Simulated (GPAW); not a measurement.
# RbBr (Fm-3m): changed settings of a GW run in GPAW

What do changed inputs do to GW on RbBr (Fm-3m)?

Program: GPAW 26.7.0. Level of theory: PBE and many-body steps on it, plane waves. Results are calculated unless marked as measured.

Most raw output is cut from this account.

The database entry behind the starting cell differs from later determinations by our own check (about 0.5 % short), so it need not match the best structure at ambient conditions.

## Step 1: Set-up

Symmetry: Fm-3m, No. 225, cubic system. The conventional cell has a = 6.854 Å, b = 6.854 Å, c = 6.854 Å, α = 90.00°, β = 90.00°, γ = 90.00°. Rb has 6 Br at 3.43 Å nearest. Nearest to Br lie 6 Rb at 3.43 Å. Farther neighbours and most contacts between anions are not listed.

Coordinates:

```xyz
2
Lattice="0.0000 3.4270 3.4270 3.4270 0.0000 3.4270 3.4270 3.4270 0.0000" Properties=species:S:1:pos:R:3 pbc="T T T"
Rb    0.0000    0.0000    0.0000
Br    3.4270    3.4270    3.4270
```

The cell and positions come from the Crystallography Open Database and are kept as given unless a step says otherwise.

## Step 2: Base

This step: GPAW 26.7.0; G0W0 on PBE, plane waves, PAW.

Now the one-shot GW correction: screening in the RPA, then the self-energy of the levels asked for.

run.py

```python
import json
import numpy as np
from gpaw.mpi import world
from gpaw.response.g0w0 import G0W0

gw = G0W0('full.gpw',
    filename='gw',
    kpts=[0],
    bands=(6, 10),
    ecut=48,
    nbands=60,
    integrate_gamma='WS',
    ppa=True)
gw.calculate()
res = {mode: {k: v for k, v in r.items() if k != 'sigma_eskwn'}
       for mode, r in gw.all_results.items()}

if world.rank == 0:
    with open('result.json', 'w') as f:
        json.dump(res, f, default=lambda x: x.tolist())
```

On the command line:

```sh
$ mpirun -n 4 gpaw python run.py
```

It took 14 s on 4 MPI ranks of Intel Xeon Platinum 8375C at 2.90GHz (Ice Lake), shared host; peak memory 1.2 GiB.

Numbers from this step:

| Property | Result |
| --- | --- |
| G0W0 gap on the points computed | 6.500 eV |
| least direct G0W0 gap on the computed points | 6.500 eV |
| Z at the valence top | 0.8269 |
| Z at the conduction bottom | 0.8776 |
| starting gap on the mesh | 4.368 eV |
| k of the valence top | 0, 0, 0 |
| k of the conduction bottom | 0, 0, 0 |

The gap on the mesh goes from 4.37 eV to 6.50 eV, a correction of +2.13 eV.

## Step 3: Fit frequency of the plasmon pole

run.py: that of step 2 with these lines changed.

```diff
@@ -9,6 +9,7 @@
     bands=(6, 10),
-    ecut=48,
-    nbands=60,
+    ecut=64,
+    nbands=93,
     integrate_gamma='WS',
-    ppa=True)
+    ppa=True,
+    E0=15.0)
 gw.calculate()
```

On the command line:

```sh
$ mpirun -n 4 gpaw python run.py
```

Run time: 18 s. Hardware: 4 MPI ranks; peak memory 1.1 GiB; 71 s of CPU time.

This step gave:

```
G0W0 gap on the points computed              : 6.590 eV
least direct G0W0 gap on the computed points : 6.590 eV
Z at the valence top                         : 0.8167
Z at the conduction bottom                   : 0.8675
starting gap on the mesh                     : 4.368 eV
k of the valence top                         : 0, 0, 0
k of the conduction bottom                   : 0, 0, 0
```

Against G0W0 in GPAW (4×4×4 mesh, 60 bands, screening to 48 eV, Godby-Needs plasmon pole), the gap moves by +0.090 eV.

## Step 4: Unknown treatment of q = 0

run.py: that of step 3 with these lines changed.

```diff
@@ -11,5 +11,4 @@
     nbands=93,
-    integrate_gamma='WS',
-    ppa=True,
-    E0=15.0)
+    integrate_gamma='analytic',
+    ppa=True)
 gw.calculate()
```

On the command line:

```sh
$ mpirun -n 4 gpaw python run.py
```

The job ended after 12 s (4 MPI ranks; peak memory 0.5 GiB).

The run stopped with an error after 12 s.

The fault put into this input: unknown treatment of q = 0.

## Step 5: Side by side

Times are wall times on 4 MPI ranks of Intel Xeon Platinum 8375C at 2.90GHz (Ice Lake), shared host, good to a factor of about two.

| run | mesh | bands | screening cutoff (eV) | DFT gap (eV) | gap on the mesh (eV) | direct (eV) | time |
| --- | --- | --- | --- | --- | --- | --- | --- |
| base | 4×4×4 | 60 | 48 | 4.368 | 6.500 | 6.500 | 14 s |
| fit frequency of the plasmon pole | 4×4×4 | 93 | 64 | 4.368 | 6.590 | 6.590 | 18 s |

## Step 6: What came out

- base: 6.500 eV
- fit frequency of the plasmon pole: 6.590 eV
- known limits: not at the basis limit; no spin-orbit coupling

What this shows: Fit frequency of the plasmon pole: +0.090 eV against base (keys changed: ecut_chi, nbands and E0; the shift is their joint effect). Bands and cutoff are finite, so the gap is not at the basis limit. The miss can reach some tenths of an eV and take either sign; the mesh is an error of its own. These stock PAW sets were not made for GW; the filled d or f shell of Br lies in the frozen core, which bears on start and correction. In the G0W0 runs levels were corrected at 1 k point alone, so a gap called «on the mesh» is the least over those, and an edge elsewhere would be missed. The many-body steps are scalar-relativistic: spin-orbit coupling is not in them.

[Paths, hosts, dates, memory and timing lines, banners, echoed tables and standing remarks are left out of the program output.]

[Logs are printed without paths, hosts, clocks, repeated set-up lines and the standing remarks that a program may print on its own settings, such as how far it seeks lower states.]

[Runs of the session that timed out or met a known fault of the program may be left out.]

[Hosts, paths, dates, database ids (printed as entryN), source tags and the programs' standing remarks are cut or masked in the printed files.]
